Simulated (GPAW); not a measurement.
**Near-edge structure at the B K edge of FeB (Cmcm)**

How does the B K edge of FeB (Cmcm) move when the bonds are compressed or stretched?

Calculated with GPAW 26.7.0; X-ray absorption from dipole matrix elements to empty bands, plane-wave PAW LDA.

### 1. Starting point

The structure is orthorhombic, space group Cmcm (No. 63). The conventional cell has a = 2.905 Å, b = 7.584 Å, c = 2.921 Å, α = 90.00°, β = 90.00°, γ = 90.00°. Fe has 7 B at 2.15 to 2.18 Å nearest. B has 2 B at 1.78 Å and 7 Fe at 2.15 to 2.18 Å nearest. Farther neighbours are not listed.

### 2. The field without a hole

A plain self-consistent run shows whether there is a gap and which moments survive; both decide the set-up of the core-hole run.

scf.py reads:

```python
import numpy as np
from ase import Atoms
from ase.parallel import parprint, paropen
from gpaw import GPAW, PW, FermiDirac, Mixer, MixerDif, setup_paths
from gpaw.test import gen
setup_paths.insert(0, '.')
gen('B', name='nch1s', xcname='LDA', corehole=(1, 0, 0), write_xml=True)
from gpaw.mpi import world
world.barrier()

atoms = Atoms('Fe2B2',
    cell=[[1.45245122, -3.79189529, 0],
     [1.45245122, 3.79189529, 0],
     [0, 0, 2.92077102]],
    scaled_positions=[[0.14576986, 0.85423014, 0.25],
     [0.85423014, 0.14576986, 0.75],
     [0.43339026, 0.56660974, 0.25],
     [0.56660974, 0.43339026, 0.75]],
    magmoms=[4.0, 4.0, 0.0, 0.0],
    pbc=True)
atoms.calc = calc = GPAW(legacy_gpaw=True, mode=PW(430, force_complex_dtype=True), xc='LDA', setups={2: 'nch1s'},
    kpts={'size': (9, 9, 8), 'gamma': True}, occupations=FermiDirac(0.05),
    charge=0, mixer=MixerDif(0.05, 8, 50), maxiter=150,
    convergence={'density': 0.0001, 'eigenstates': 1e-6}, txt='scf.txt')
energy = atoms.get_potential_energy() + calc.get_reference_energy()
ef = calc.get_fermi_level()
out = dict(energy=energy, fermi=ef, forces=atoms.get_forces().tolist(), magmoms=atoms.get_magnetic_moments().tolist())
parprint(f'all-electron energy {energy:.4f} eV, Fermi level {ef:.4f} eV')
ev = np.array([[calc.get_eigenvalues(k, s) for k in range(len(calc.get_ibz_k_points()))] for s in range(calc.get_number_of_spins())])
out['homo'], out['lumo'], out['counts'] = ev[ev < ef].max(), ev[ev > ef].min(), sorted(set((ev < ef).sum((0, 2)).tolist()))
out['filled'] = (ev[:, 0] < ef).sum(1).tolist()
import json
with paropen('out.json', 'w') as f:
    json.dump(out, f)
```

Command:

```console
> OMP_NUM_THREADS=1 mpirun -n 4 gpaw python scf.py
```

Numbers of over 12 decimals in the logs are rounded to 6 here.

The program printed:

```text
Input parameters:
  convergence: {density: 0.0001,
                eigenstates: 1e-06}
  kpts: {gamma: True,
         size: (9, 9, 8)}
  maxiter: 150
  mixer: {backend: pulay,
          beta: 0.05,
          method: difference,
          nmaxold: 8,
          weight: 50}
  mode: {ecut: 430.0,
         force_complex_dtype: True,
         name: pw}
  occupations: {fixmagmom: False,
                name: fermi-dirac,
                width: 0.05}
  setups: {2: nch1s}

Initialize ...

[... PAW data sets ...]

Reference energy: -70441.107312  # eV

Spin-polarized calculation.
Initial magnetic moment: 8.000000

[... convergence settings ...]
Symmetries present (total): 2
  [... symmetry matrices ...]

648 k-points: 9 x 9 x 8 Monkhorst-Pack grid + [0.000000,0.000000,1/16]
185 k-points in the irreducible part of the Brillouin zone
       k-points in crystal coordinates                weights
   0:     0.00000000    0.00000000    0.00000000          1/648
   1:     0.00000000    0.00000000    0.12500000          2/648
   2:     0.00000000    0.00000000    0.25000000          2/648
   3:     0.00000000    0.00000000    0.37500000          2/648
   4:     0.00000000    0.00000000    0.50000000          1/648
   5:     0.11111111   -0.11111111   -0.37500000          2/648
   6:     0.11111111   -0.11111111   -0.25000000          2/648
   7:     0.11111111   -0.11111111   -0.12500000          2/648
   8:     0.11111111   -0.11111111    0.00000000          2/648
   9:     0.11111111   -0.11111111    0.12500000          2/648
          ...
 184:     0.44444444    0.44444444    0.50000000          2/648

Wave functions: Plane wave expansion
  Cutoff energy: 430.000 eV
  Number of coefficients (min, max): 627, 666
  Pulay-stress correction: 0.000000 eV/Ang^3 (de/decut=0.000000)
  Using FFTW library
  Wavefunction extrapolation:
    Improved wavefunction reuse through dual PAW basis

Occupation numbers: Fermi-Dirac:
  width: 0.0500  # eV

Eigensolver
   Davidson(niter=2)

Densities:
  Coarse grid: 20*20*14 grid
  Fine grid: 40*40*28 grid
  Total Charge: 0.000000

Density mixing:
  Method: difference
  Backend: pulay
  Linear mixing parameter: 0.05
  old densities: 8
  Width of damping distribution: 1.1
  Damping of long wavelength oscillations: 50

[... Hamiltonian set-up ...]
Number of atoms: 4
Number of atomic orbitals: 26
Number of bands in calculation: 22
Number of valence electrons: 22
Bands to converge: occupied

... initialized

Initializing position-dependent things.

Density initialized from atomic densities
Creating initial wave functions:
  22 bands from LCAO basis set

         B Fe
       FeB

Atomic positions and initial magnetic moments

Positions:
   0 Fe     1.452451    2.686407    0.730193    ( 0.0000,  0.0000,  4.0000)
   1 Fe     1.452451   -2.686407    2.190578    ( 0.0000,  0.0000,  4.0000)
   2 B      1.452451    0.505154    0.730193    ( 0.0000,  0.0000,  0.0000)
   3 B      1.452451   -0.505154    2.190578    ( 0.0000,  0.0000,  0.0000)

Unit cell:
           periodic     x           y           z      points  spacing
  1. axis:    yes    1.452451   -3.791895    0.000000    20     0.1356
  2. axis:    yes    1.452451    3.791895    0.000000    20     0.1356
  3. axis:    yes    0.000000    0.000000    2.920771    14     0.2086

  Lengths:   4.060552   4.060552   2.920771
  Angles:   90.000000  90.000000 138.082227

Effective grid spacing dv^(1/3) = 0.1791

iter:   1   -36.179133                   +8.0150
iter:   2   -36.791043   -0.62  -1.14    +5.7144
iter:   3   -36.707894   -1.52  -1.25    +3.5390
iter:   4   -36.740921   -2.38  -1.60    +3.2502
iter:   5   -36.757047   -2.69  -1.60    +3.0044
iter:   6   -36.948273   -1.66  -1.60    +2.8763
iter:   7   -36.856379   -2.25  -1.77    +2.9231
iter:   8   -36.858127   -3.09  -2.38    +2.8796
iter:   9   -36.857029c  -3.18  -2.35    +2.8477
iter:  10   -36.856694c  -3.42  -2.62    +2.8178
iter:  11   -36.857081c  -3.83  -2.78    +2.7303
iter:  12   -36.857196c  -3.78  -2.79    +2.7376
iter:  13   -36.857251c  -4.15  -3.16    +2.7312
iter:  14   -36.857278c  -4.38  -3.34    +2.7376
iter:  15   -36.857325c  -4.46  -3.41    +2.7204
[...]
iter:  20   -36.857243c  -5.13  -3.54    +2.7065
iter:  21   -36.857235c  -5.71  -3.73    +2.7057
iter:  22   -36.857227c  -5.76  -3.82    +2.7060
iter:  23   -36.857229c  -6.29c -4.24c   +2.7058

Converged after 23 iterations.

Dipole moment: (0.000000, -0.000000, 0.000000) |e|*Ang

Total magnetic moment: (0.000000, 0.000000, 2.705840)
Local magnetic moments:
   0 Fe ( 0.000000,  0.000000,  1.391577)
   1 Fe ( 0.000000,  0.000000,  1.391577)
   2 B  ( 0.000000,  0.000000, -0.018959)
   3 B  ( 0.000000,  0.000000, -0.018959)

Energy contributions relative to reference atoms: (reference = -70441.107312)

Kinetic:        +21.687822
Potential:      -17.525511
External:        +0.000000
XC:             -41.341120
Entropy (-ST):   -0.027480
Local:           +0.335318
SIC:             +0.000000
--------------------------
Free energy:    -36.870970
Extrapolated:   -36.857229

Spin contamination: 0.131993 electrons
Showing only first 2 kpts
                      Up                     Down
 Kpt  Band  Eigenvalues  Occupancy  Eigenvalues  Occupancy
  0     9     10.38553    1.00000     11.10894    1.00000
  0    10     10.47296    1.00000     11.54940    0.96933
  0    11     10.70915    1.00000     12.02056    0.00255
  0    12     10.99731    1.00000     12.32879    0.00001

  1     9     10.39439    1.00000     11.20433    0.99997
  1    10     10.47068    1.00000     11.63858    0.84153
  1    11     10.65612    1.00000     12.00496    0.00348
  1    12     11.18246    0.99998     12.47852    0.00000

Fermi level: 11.72206

No gap
No difference between direct/indirect transitions

Forces in eV/Ang:
  0 Fe    0.00000    0.62429   -0.00000
  1 Fe    0.00000   -0.62429   -0.00000
  2 B     0.00000    0.30163    0.00000
  3 B     0.00000   -0.30163    0.00000
Scalar-relativistic atomic LDA calculation for B (Boron, Z=5)
Core hole in 1s state (1s occupation: 2.0)
300 radial gridpoints.
|------------------------------------------------|
|------------------------------------------------|
[... the atom generator's iteration count ...]

Energy contributions:
-------------------------
Kinetic:      +24.180604
XC:            -3.523894
Potential:    -45.007336
-------------------------
Total:        -24.350626

state      eigenvalue         ekin         rmax
-----------------------------------------------
1s^2.0 :    -6.565858    10.670813        0.212
2s^2.0 :    -0.344821     1.048488        1.518
2p^1.0 :    -0.136481     0.742001        1.561
-----------------------------------------------
(units: Bohr and Hartree)

Generating PAW setup
Kinetic energy of the core from tauc = 21.348427
Cutoffs:
rc(s)=1.200
rc(p)=1.200
rc(d)=1.200
rc(vbar)=1.080
rc(comp)=1.200
rc(nct)=1.200

Kinetic energy of the core states: 21.341627
Charge: 0.0
Core electrons: 2.0
Valence electrons: 3.0
Pseudo-core charge: 0.117059
Shape function alpha=6.944
Pseudo-electron charge 3.110279
state    eigenvalue         norm
--------------------------------
2s(2) :    -0.344821     1.005361
*s    :     0.655179
2p(1) :    -0.136481     0.982498
*p    :     0.863519
*d    :     0.000000
--------------------------------

Diagonalizing with gridspacing h=0.050

state   all-electron     PAW
-------------------------------
2s:      -0.344821    -0.345234
2p:      -0.136481    -0.136840
*d:                    0.041809
*f:                    0.072211
-------------------------------
all-electron energy -70477.9645 eV, Fermi level 11.7221 eV
```

It took 42 s on 4 MPI ranks of Arm Neoverse V1, shared host; peak memory 0.24 GiB; 2.8 min of CPU time.

The mesh shows no gap, so the system is treated as a metal and the core electron is put at the Fermi level (neutral cell).

Site moments (μB): 1.39, 1.39, -0.02, -0.02.

### 3. Supercell without a hole, the energy reference

The photon energy needs a difference of total energies, so the cell and mesh of the coming hole run are first run without a hole.

scf.py, as its differences from that of step 2:

```diff
@@ -10,14 +10,26 @@
 
-atoms = Atoms('Fe2B2',
-    cell=[[1.45245122, -3.79189529, 0],
-     [1.45245122, 3.79189529, 0],
-     [0, 0, 2.92077102]],
-    scaled_positions=[[0.14576986, 0.85423014, 0.25],
-     [0.85423014, 0.14576986, 0.75],
-     [0.43339026, 0.56660974, 0.25],
-     [0.56660974, 0.43339026, 0.75]],
-    magmoms=[4.0, 4.0, 0.0, 0.0],
+atoms = Atoms('Fe8B8',
+    cell=[[1.45245122, -3.79189529, 2.92077102],
+     [1.45245122, 3.79189529, 2.92077102],
+     [-5.80980488, 0, 0]],
+    scaled_positions=[[0.77076986, 0.47923014, 0.8125],
+     [0.27076986, 0.97923014, 0.0625],
+     [0.77076986, 0.47923014, 0.3125],
+     [0.27076986, 0.97923014, 0.5625],
+     [0.72923014, 0.02076986, 0.9375],
+     [0.22923014, 0.52076986, 0.1875],
+     [0.72923014, 0.02076986, 0.4375],
+     [0.22923014, 0.52076986, 0.6875],
+     [0.05839026, 0.19160974, 0.8125],
+     [0.55839026, 0.69160974, 0.0625],
+     [0.05839026, 0.19160974, 0.3125],
+     [0.55839026, 0.69160974, 0.5625],
+     [0.44160974, 0.30839026, 0.9375],
+     [0.94160974, 0.80839026, 0.1875],
+     [0.44160974, 0.30839026, 0.4375],
+     [0.94160974, 0.80839026, 0.6875]],
+    magmoms=[4.0, 4.0, 4.0, 4.0, 4.0, 4.0, 4.0, 4.0, 0.0, 0.0, 0.0, 0.0, 0.0, 0.0, 0.0, 0.0],
     pbc=True)
-atoms.calc = calc = GPAW(legacy_gpaw=True, mode=PW(430, force_complex_dtype=True), xc='LDA', setups={2: 'nch1s'},
-    kpts={'size': (9, 9, 8), 'gamma': True}, occupations=FermiDirac(0.05),
+atoms.calc = calc = GPAW(legacy_gpaw=True, mode=PW(430, force_complex_dtype=True), xc='LDA', setups={8: 'nch1s'},
+    kpts={'size': (4, 4, 4), 'gamma': True}, occupations=FermiDirac(0.1),
     charge=0, mixer=MixerDif(0.05, 8, 50), maxiter=150,
```

The program printed:

```text
Input parameters:
  convergence: {density: 0.0001,
                eigenstates: 1e-06}
  kpts: {gamma: True,
         size: (4, 4, 4)}
  maxiter: 150
  mixer: {backend: pulay,
          beta: 0.05,
          method: difference,
          nmaxold: 8,
          weight: 50}
  mode: {ecut: 430.0,
         force_complex_dtype: True,
         name: pw}
  occupations: {fixmagmom: False,
                name: fermi-dirac,
[...]
2s(2) :    -0.344821     1.005361
*s    :     0.655179
2p(1) :    -0.136481     0.982498
*p    :     0.863519
*d    :     0.000000
--------------------------------

Diagonalizing with gridspacing h=0.050

state   all-electron     PAW
-------------------------------
2s:      -0.344821    -0.345234
2p:      -0.136481    -0.136840
*d:                    0.041809
*f:                    0.072211
-------------------------------
all-electron energy -281911.8710 eV, Fermi level 11.7022 eV
[key lines of the parts left out:]
Converged after 37 iterations.
Dipole moment: (0.000038, 0.000281, 0.000081) |e|*Ang
Free energy:   -147.651189
Fermi level: 11.70222
```

Elapsed: 4.3 min, on 4 MPI ranks; peak memory 0.43 GiB.

Reference energy: -281911.871 eV with the cores included.

(Part 1 of 4 ends here.)

[Banner, clock and machine lines of the logs are left out without a mark of their own.]

[Logs are printed without paths, hosts, clocks, repeated set-up lines and the standing remarks that a program may print on its own settings, such as how far it seeks lower states.]

[Hosts, paths, dates, database ids (printed as entryN), source tags and the programs' standing remarks are cut or masked in the printed files.]

[Lists of maxima count a maximum above −3 eV only where it reaches 4 % of the highest in the window and stands out from its surroundings by 2 % of it (1.5 % where it reaches 55 %); shoulders and weaker maxima are passed over, and of the rest the first, up to two pre-edge ones and the few strongest are named.]
